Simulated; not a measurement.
## AgSnF6: the g tensor from first principles

What g values does AgSnF6 have, along which axes, and how far do they hang on the level of theory?

Main program and level: unnamed code; DFT, PBE+U, plane-wave PAW, PAW set soft_2, collinear spin, scalar-relativistic.

**1. The structure**

It takes space group P-1 (No. 2, triclinic). The conventional cell has a = 5.204 Å, b = 5.253 Å, c = 5.632 Å, α = 64.33°, β = 89.30°, γ = 61.22°. Nearest to Sn lie 6 F at 1.92 to 1.98 Å. Nearest to Ag lie 6 F at 2.10 to 2.41 Å. Nearest to F lie 1 Sn at 1.98 Å and 1 Ag at 2.10 Å. F has 1 Sn at 1.92 Å and 1 Ag at 2.41 Å nearest. Nearest to F lie 1 Sn at 1.98 Å and 1 Ag at 2.10 Å. Farther neighbours and most contacts between anions are not listed.

The structure is an entry of the Crystallography Open Database.

The primitive cell that is run holds one Ag ion, whose images are parallel to it.

**2. The main run**

One collinear run gives the spin density, also at the nuclei; a second pass then couples the two spin channels by spin-orbit coupling for several directions of the moment, which gives orbital moments and direction energies. U = 3 eV on Ag is meant to offset the tendency of semilocal functionals to spread the spin.

The input, input.yaml:

```yaml
crystal:
  lattice:
    - [5.204, 0.0, 0.0]
    - [2.5290450624, 4.604122074, 0.0]
    - [0.0688061487, 2.7457536676, 4.9168614492]
  atoms:
    - { symbol: Sn, position: [0.5, 0.0, 0.5] }
    - { symbol: Ag, position: [0.0, 0.0, 0.0], spin: 1.0 }
    - { symbol: F, position: [0.8644, 0.8757, 0.7376] }
    - { symbol: F, position: [0.1356, 0.1243, 0.2624] }
    - { symbol: F, position: [0.5758, 0.5601, 0.7232] }
    - { symbol: F, position: [0.4242, 0.4399, 0.2768] }
    - { symbol: F, position: [0.2508, 0.1463, 0.7367] }
    - { symbol: F, position: [0.7492, 0.8537, 0.2633] }
magnetization:
  spin_polarized: true
kpoints:
  mp_grid: { grid: [4, 5, 4] }
scf:
  lower_state_search: "off"
  occupations: { method: fermi_dirac, width: 0.01 }
hamiltonian:
  xc: pbe
  hubbard: [{ species: Ag, l: d, u_eff: 3 }]
output:
  efg: { contact_densities: true }
  forces: true
  eigenstates:
    nscf_kmesh: { grid: [4, 5, 4] }
    top_band: c61
    magnetocrystalline_anisotropy:
      directions:
# [... lines on directions and stored grids left out ...]
```

Started as:

```bash
> dft run input.yaml --threads 2 --pin off --max-ram 5120MiB --backend cpu --events-out ev --progress --plain --runs-dir out
```

Numbers of over 12 decimals in the logs are rounded to 6 here.

The program printed:

```text
[...]
Ag, Sn: output.efg is read without spin–orbit coupling, which moves field gradients at and beside such atoms by some per cent and up to a factor of two; PAW files take it under magnetization.noncollinear and magnetization.spin_orbit
Engine: dft, x86_64-unknown-linux-gnu
Pseudopotentials: kind: paw
Pseudopotential: Sn, paw, valence charge 14, recommended cutoff 420 eV (normal), Sn.paw
Pseudopotential: Ag, paw, valence charge 19, recommended cutoff 420 eV (normal), Ag.paw
Pseudopotential: F, paw, valence charge 7, recommended cutoff 420 eV (normal), F.paw
Functional definition: PBE
  parameter kappa = 0.804
  parameter beta = 0.066725
  exchange = pbe_x(kappa = kappa, mu = beta*pi^2/3)
  correlation = pbe_c(beta = beta)
Crystal: 8 atoms, lattice volume = 117.807 Å³
Basis set: ecut = 420 eV, 2299 PW (Γ), exchange–correlation on 72×72×80 points (8 copies of the dense FFT grid, shifted against one another)
Bands: 46, of which v1, the nominal top of the filled ones, is band 38 counted from 1 (37 counted from 0)
Symmetry: 2 space group operations
Space group: P-1 (ITA 2), of the structure as read, at distance tolerance 4.9e-5 Å
Magnetic group: BNS 2.4 (UNI 4), of the structure as read, at distance tolerance 4.9e-5 Å
k-points: 42 of 80
Non-local potential: Sn, projectors of the file, l = 0: 2, l = 1: 2, l = 2: 2, l = 3: 2
Non-local potential: Ag, projectors of the file, l = 0: 3, l = 1: 2, l = 2: 2, l = 3: 1
Non-local potential: F, projectors of the file, l = 0: 2, l = 1: 2, l = 2: 1
PAW form: soft (Blöchl's): semilocal exchange-correlation on the pseudo side does not see the compensation charge
PAW one-centre angular grid: Sn, 590 points (default); XC on 64 Gauss nodes
PAW one-centre angular grid: Ag, 590 points (default); XC on 64 Gauss nodes
PAW one-centre angular grid: F, 110 points (default); XC on 64 Gauss nodes
Initial density: superposition of atomic densities (chi_scale 0.1, normalization cell, long waves kept (reshape's long-wave potential 0.10 eV rms))
Starting moments: Σ|m| = 1 μB on 1 of 8 sites
Initial wavefunctions: pseudopotential atomic-orbital guess
Functional: x = pbe(κ = 0.804, μ = 0.219515), c = pbe(β = 0.066725)
SCF iter   1: F=—  HF=-18469.875117 eV  |F-HF|=—  |Δ(HF+E_count)|=         —  Δρ=9.44e-2 (↑5.41e-2 ↓9.44e-2)  dr2=2.51e1  dr2_m=7.91e-1  M=0.167 μB ∫|m|=0.176 μB  β_m=0.30  ethr=3.10e-3  ⟨swp⟩=6.0  Hψ=15192  notcnv=0
preconditioner: auto → none  [metal: Δε(μ)=0.003 eV  Ē_g=18.748 eV  σ=0.010 eV  W_gap=0.08  n_scr=28 (ndim 8)  ℏωp=28.0 eV  f_vac=0.171  D(μ)=15.87/eV (n_scr^D=234)  sad-step TF]
SCF iter   2: F=—  HF=-18465.056848 eV  |F-HF|=—  |Δ(HF+E_count)|=    4.82e0  Δρ=5.64e-2 (↑2.76e-2 ↓5.64e-2)  dr2=8.53e0  dr2_m=3.75e-1  M=0.719 μB ∫|m|=0.726 μB  β_m=0.30  ethr=3.10e-3  ⟨swp⟩=3.0  Hψ=8573  notcnv=0  defer=229
SCF iter   3: F=—  HF=-18463.239755 eV  |F-HF|=—  |Δ(HF+E_count)|=    1.82e0  Δρ=3.07e-2 (↑2.78e-2 ↓3.07e-2)  dr2=2.37e0  dr2_m=1.43e-1  M=1.000 μB ∫|m|=1.011 μB  β_m=1.00  ethr=3.10e-3  ⟨swp⟩=3.2  Hψ=8387  notcnv=0  defer=238
SCF iter   4: F=—  HF=-18462.958338 eV  |F-HF|=—  |Δ(HF+E_count)|=   2.81e-1  Δρ=1.54e-2 (↑1.27e-2 ↓1.54e-2)  dr2=4.08e-1  dr2_m=1.76e-2  M=1.000 μB ∫|m|=1.046 μB  β_m=1.00  ethr=3.10e-3  ⟨swp⟩=2.1  Hψ=5016  notcnv=0  defer=232
SCF iter   5: F=—  HF=-18463.034741 eV  |F-HF|=—  |Δ(HF+E_count)|=   7.64e-2  Δρ=7.76e-3 (↑6.31e-3 ↓7.76e-3)  dr2=1.49e-1  dr2_m=1.65e-3  M=1.000 μB ∫|m|=1.054 μB  β_m=0.30  ethr=5.44e-4  ⟨swp⟩=3.0  Hψ=8410  notcnv=0  defer=245
SCF iter   6: F=—  HF=-18463.080511 eV  |F-HF|=—  |Δ(HF+E_count)|=   4.58e-2  Δρ=4.48e-3 (↑1.35e-3 ↓4.48e-3)  dr2=2.73e-2  dr2_m=3.51e-3  M=1.000 μB ∫|m|=1.058 μB  β_m=1.00  ethr=1.98e-4  ⟨swp⟩=3.0  Hψ=6194  notcnv=0  defer=245
SCF iter   7: F=—  HF=-18463.121466 eV  |F-HF|=—  |Δ(HF+E_count)|=   4.10e-2  Δρ=2.07e-3 (↑1.39e-3 ↓2.07e-3)  dr2=1.07e-2  dr2_m=1.81e-4  M=1.000 μB ∫|m|=1.058 μB  β_m=1.00  ethr=3.64e-5  ⟨swp⟩=2.9  Hψ=7774  notcnv=0  defer=245
SCF iter   8: F=—  HF=-18463.145827 eV  |F-HF|=—  |Δ(HF+E_count)|=   2.44e-2  Δρ=1.29e-3 (↑7.95e-4 ↓1.29e-3)  dr2=4.29e-3  dr2_m=1.14e-4  M=1.000 μB ∫|m|=1.058 μB  β_m=0.30  ethr=1.43e-5  ⟨swp⟩=3.0  Hψ=7705  notcnv=0  defer=245
Mixer restart at iter 8: flushing history
spin-set hold released at iteration 8 (site moments contracting): the magnetisation degrees of freedom join the quasi-Newton model from the next iteration; the mixer history was flushed
SCF iter   9: F=—  HF=-18463.157477 eV  |F-HF|=—  |Δ(HF+E_count)|=   1.17e-2  Δρ=7.93e-4 (↑2.73e-4 ↓7.93e-4)  dr2=9.15e-4  dr2_m=1.87e-4  M=1.000 μB ∫|m|=1.059 μB  β_m=0.54  ethr=5.72e-6  ⟨swp⟩=2.8  Hψ=7249  notcnv=0  defer=245
[...]
SCF iter  11: F=—  HF=-18463.175544 eV  |F-HF|=—  |Δ(HF+E_count)|=   5.69e-3  Δρ=7.89e-4 (↑4.20e-4 ↓7.89e-4)  dr2=1.00e-3  dr2_m=9.64e-5  M=1.000 μB ∫|m|=1.059 μB  β_m=0.71  ethr=4.03e-7  ⟨swp⟩=2.5  Hψ=7606  notcnv=0  defer=245
SCF iter  12: F=—  HF=-18463.175397 eV  |F-HF|=—  |Δ(HF+E_count)|=   1.48e-4  Δρ=3.59e-4 (↑3.20e-4 ↓3.59e-4)  dr2=3.16e-4  dr2_m=2.30e-5  M=1.000 μB ∫|m|=1.059 μB  β_m=0.59  ethr=4.03e-7  ⟨swp⟩=2.1  Hψ=7337  notcnv=0  defer=241
SCF iter  13: F=—  HF=-18463.175319 eV  |F-HF|=—  |Δ(HF+E_count)|=   7.77e-5  Δρ=9.01e-5 (↑7.16e-5 ↓9.01e-5)  dr2=1.02e-5  dr2_m=3.99e-6  M=1.000 μB ∫|m|=1.058 μB  β_m=0.55  ethr=4.03e-7  ⟨swp⟩=2.1  Hψ=6249  notcnv=0  defer=241
SCF iter  14: F=—  HF=-18463.175317 eV  |F-HF|=—  |Δ(HF+E_count)|=   1.75e-6  Δρ=3.64e-5 (↑1.93e-5 ↓3.64e-5)  dr2=6.02e-7  dr2_m=6.48e-7  M=1.000 μB ∫|m|=1.058 μB  β_m=0.60  ethr=1.36e-8  ⟨swp⟩=2.0  Hψ=6181  notcnv=0  defer=241
iter 15 did not close the SCF: its close was put off for a magnetic moment that had not settled (scf_convergence_deferred on its scf_iter line)
SCF iter  15: F=-18463.175318 eV  HF=-18463.175318 eV  |F-HF|=3.64e-8  |Δ(HF+E_count)|=   2.79e-7  Δρ=1.08e-5 (↑6.24e-6 ↓1.08e-5)  dr2=4.27e-8  dr2_m=5.85e-8  M=1.000 μB ∫|m|=1.058 μB  β_m=0.79  ethr=1.33e-10  ⟨swp⟩=14.6  Hψ=30183  notcnv=0
SCF iter  16: F=—  HF=-18463.175318 eV  |F-HF|=—  |Δ(HF+E_count)|=   1.27e-7  Δρ=7.68e-6 (↑6.81e-6 ↓7.68e-6)  dr2=1.49e-7  dr2_m=5.46e-9  M=1.000 μB ∫|m|=1.058 μB  β_m=0.67  ethr=5.69e-11  ⟨swp⟩=2.2  Hψ=6756  notcnv=0
iter 17 did not close the SCF: its close was put off for a magnetic moment that had not settled (scf_convergence_deferred on its scf_iter line)
SCF iter  17: F=-18463.175318 eV  HF=-18463.175318 eV  |F-HF|=2.30e-8  |Δ(HF+E_count)|=   1.75e-8  Δρ=5.84e-6 (↑2.56e-6 ↓5.84e-6)  dr2=3.91e-8  dr2_m=8.04e-9  M=1.000 μB ∫|m|=1.058 μB  β_m=0.69  ethr=5.69e-11  ⟨swp⟩=6.5  Hψ=24047  notcnv=0
SCF iter  18: F=-18463.175318 eV  HF=-18463.175318 eV  |F-HF|=1.79e-9  |Δ(HF+E_count)|=   7.26e-9  Δρ=2.30e-6 (↑9.52e-7 ↓2.30e-6)  dr2=4.89e-9  dr2_m=1.46e-9  M=1.000 μB ∫|m|=1.058 μB  ethr=5.21e-11  ⟨swp⟩=5.9  Hψ=22831  notcnv=0
SCF 1 converged in 18 iterations: F = -18463.175318 eV  dr2 = 4.89e-9
  greatest PAW one-centre occupation: 1.000 electrons in one spin orbital (limit 2), on the Ag atom at site 1 (counted from 0), in its partial waves of l = 0
NSCF: frozen V_eff on 42 k-points
Magnetocrystalline anisotropy: 0 of 42 k-points coupled
Magnetocrystalline anisotropy: 42 of 42 k-points coupled
SCF converged after 18 iterations
Magnetization: 1.0000 μB (38.0000 up, 37.0000 down)
Absolute magnetization: 1.0483 μB (∫|ρ↑−ρ↓|, with the PAW one-centre terms)
Spin contamination: 0.0006 ħ² per cell (⟨S²⟩ above its minimum at these occupations)
Per-site moments (μB) at R_I (Å): [(0.00421904, 0.792745), (0.601823, 0.866589), (0.076361, 0.817319), (0.076361, 0.817319), (0.010714, 0.792745), (0.010714, 0.792745), (0.079672, 0.818295), (0.079672, 0.818295)]
Free energy (F): -18463.175318 eV
Harris-Foulkes:  -18463.175318 eV  (|F-HF|=1.79e-9)
Internal energy: -18463.175318 eV  (E = F + TS)
E sigma→0 (E₀):  -18463.175318 eV
Fermi energy:    3.315629 eV
[...]
--- Forces (eV/Å), atoms counted from 1 ---
  atom   1  Sn     0.00000000     0.00000000     0.00000000
  atom   2  Ag     0.00000000     0.00000000     0.00000000
  atom   3  F      0.42539768    -0.25765720     0.21548195
  atom   4  F     -0.42539768     0.25765720    -0.21548195
  atom   5  F     -0.33851678    -0.44104131     0.30942530
  atom   6  F      0.33851678     0.44104131    -0.30942530
  atom   7  F     -0.00123755     0.54445375     0.17282027
  atom   8  F      0.00123755    -0.54445375    -0.17282027
  max |Σ_I F_I| component: 0.00e0 eV/Å
--- PAW observables at the nuclei: V_zz in 10²¹ V/m², potentials from the cell's mean, atoms counted from 1 ---
  atom   1  Sn V_zz =   -10.824824   η = 0.1118   by run symmetry: allowed
            electrostatic potential = -8167.329479 V   contact ρ = 1236213.770167 e/Å³   contact ρ_s (e/Å³): all electrons +0.351332, valence +0.348927
  atom   2  Ag V_zz =   -25.504349   η = 0.0285   by run symmetry: allowed
            electrostatic potential = -7470.340346 V   contact ρ = 948357.785320 e/Å³   contact ρ_s (e/Å³): all electrons -2.669106, valence -0.747175
  atom   3  F  V_zz =   +15.280943   η = 0.3100   by run symmetry: allowed
            electrostatic potential = -736.242621 V   contact ρ = 3127.878828 e/Å³   contact ρ_s (e/Å³): all electrons +0.486080, valence +0.636342
  atom   4  F  V_zz =   +15.280943   η = 0.3100   by run symmetry: allowed
            electrostatic potential = -736.242621 V   contact ρ = 3127.878828 e/Å³   contact ρ_s (e/Å³): all electrons +0.486080, valence +0.636342
[...]
atom   7  F  V_zz =   +14.674393   η = 0.3326   by run symmetry: allowed
            electrostatic potential = -736.214681 V   contact ρ = 3127.986411 e/Å³   contact ρ_s (e/Å³): all electrons +0.473385, valence +0.628952
  atom   8  F  V_zz =   +14.674393   η = 0.3326   by run symmetry: allowed
            electrostatic potential = -736.214681 V   contact ρ = 3127.986411 e/Å³   contact ρ_s (e/Å³): all electrons +0.473385, valence +0.628952
--- Band table (eV; the first three rows and the last of 84) ---
[...]
Occupation matrices written to <dir>
```

Run time: 1.9 min. Hardware: 2 threads of AMD EPYC 7R43, shared host; peak memory 1.1 GiB; 3.8 min of CPU time.

The cell carries 1.00 μB, S = 1/2 on each ion. Ag (atom 2) has 6 F at 2.10 to 2.41 Å round it and 0.60 μB in its sphere.

From the anisotropy table, summed over the spheres:

```tsv
direction	energy (meV)	orbital moment (μB)	on atom 2 (μB)
[1 0 0]	0.0000	0.0933	0.1032
[0 1 0]	0.9263	0.1791	0.1996
[0 0 1]	0.1975	0.1134	0.1248
[1 1 0]	0.0222	0.0967	0.1052
[1 0 1]	0.3555	0.1267	0.1413
[0 1 1]	-0.0725	0.0867	0.0949
[1 1 1]	-0.1690	0.0782	0.0852
```

With g(n) = 2.0023 + L(n)/S, L and S summed over the cell's ions (S = 1/2), fitted to a symmetric tensor, the principal values are:

```tsv
g	axis x	axis y	axis z
2.1581	0.94	0.23	-0.23
2.1589	0.07	0.53	0.85
2.4617	-0.32	0.82	-0.48
```

For S = 1/2 there is no zero-field splitting, so the direction energies aren't used.

Isotropic hyperfine couplings from the spin density at the nuclei:

```tsv
atom	nucleus	atoms with this value	A_iso (MHz)
3	¹⁹F	2	302.7
7	¹⁹F	2	294.8
1	¹¹⁹Sn	1	-87.2
2	¹⁰⁹Ag	1	82.6
5	¹⁹F	2	-9.2
```

The ion's own value rests on core polarisation and comes out too small in this program at this level.

**3. Levels and settings side by side**

No level is known beforehand to be right for these quantities, so the functional, U, numerical settings and the positions are varied. All functionals run on PAW datasets made for PBE.

Times are on 2 threads of AMD EPYC 7R43, shared host.

```tsv
run	mesh	time	moment (μB)	g₁	g₂	g₃	A_iso ¹⁰⁹Ag (MHz)	A_iso ¹⁹F (MHz)
PBE+U Ag 3 eV	4×5×4	1.9 min	1.00	2.1581	2.1589	2.4617	82.6	302.7
PBE	4×5×4	1.8 min	1.00	2.1442	2.1447	2.4125	83.7	300.3
r2SCAN	4×5×4	93 s	1.00	-	-	-	131.9	352.1
PBE+U Ag 3 eV, relaxed positions	4×5×4	1.9 min	1.00	2.1573	2.1636	2.4638	82.4	251.3
PBE+U Ag 3 eV, 50 % more empty bands	4×5×4	2.5 min	1.00	2.1579	2.1587	2.4614	82.6	302.7
PBEsol+U Ag 3 eV	4×5×4	2.4 min	1.00	2.1600	2.1609	2.4745	77.5	295.5
```

**4. Outcome**

```yaml
spin: S = 1/2 on Ag (as for Ag²⁺ d⁹), 6 F at 2.10 to 2.41 Å
g: 2.1581, 2.1589, 2.4617
a_iso_on_f_atom_3: 302.7 MHz (¹⁹F)
a_iso_on_f_atom_7: 294.8 MHz (¹⁹F)
a_iso_on_sn_atom_1: -87.2 MHz (¹¹⁹Sn), unsettled: -87.2 to -12.2 over the runs
a_iso_on_ag_atom_2: 82.6 MHz (¹⁰⁹Ag), unsettled: 77.5 to 131.9 over the runs
```

In words: As a paramagnet of local spins, AgSnF6 has S = 1/2 on each ion and g = 2.1581, 2.1589, 2.4617 (PBE+U Ag 3 eV); the run puts the contact coupling on Ag at 83 MHz. The shift is positive: in a shell more than half full the orbital moment adds to the spin. One large and two small shifts mark a hole in the d(x²−y²) orbital of a Jahn-Teller elongated octahedron. The mean g shift is +0.231 at U = 0 eV and +0.257 at U = 3 eV. The run with 50 % more empty bands moves g by 0.0003. Over the levels the principal g values move by up to 0.0620. Relaxing moves the coupling on Sn (atom 1) from -87.2 to -12.2 MHz, so it isn't settled. Relaxing the positions moves the mean g by +0.0020. Orbital moments are counted in the atomic spheres alone, and such calculations usually give late ions like this one too small a g shift. The contact coupling of a d ion comes from core polarisation, which the runs underestimate, at times by more than half, by the functional and perhaps by the program's treatment of the core; the orbital part of the hyperfine coupling isn't included. Contact couplings are scalar-relativistic, without spin-orbit terms, which matters on the heavy nuclei. The parallel pattern is a device, not a claim about the crystal's order. In it the couplings also hold the fields sent by neighbouring ions, which cancel in part in other patterns, so they aren't those of a dilute ion.

[Logs are printed without paths, hosts, clocks, repeated set-up lines and the standing remarks that a program may print on its own settings, such as how far it seeks lower states.]

[Hosts, paths, dates, database ids (printed as entryN), source tags and the programs' standing remarks are cut or masked in the printed files.]

[A later check with an all-electron program, on Mn²⁺ in one crystal, gave about the same coupling, so for Mn the shortfall against experiment is probably not the program's treatment of the core; other ions were not checked so.]
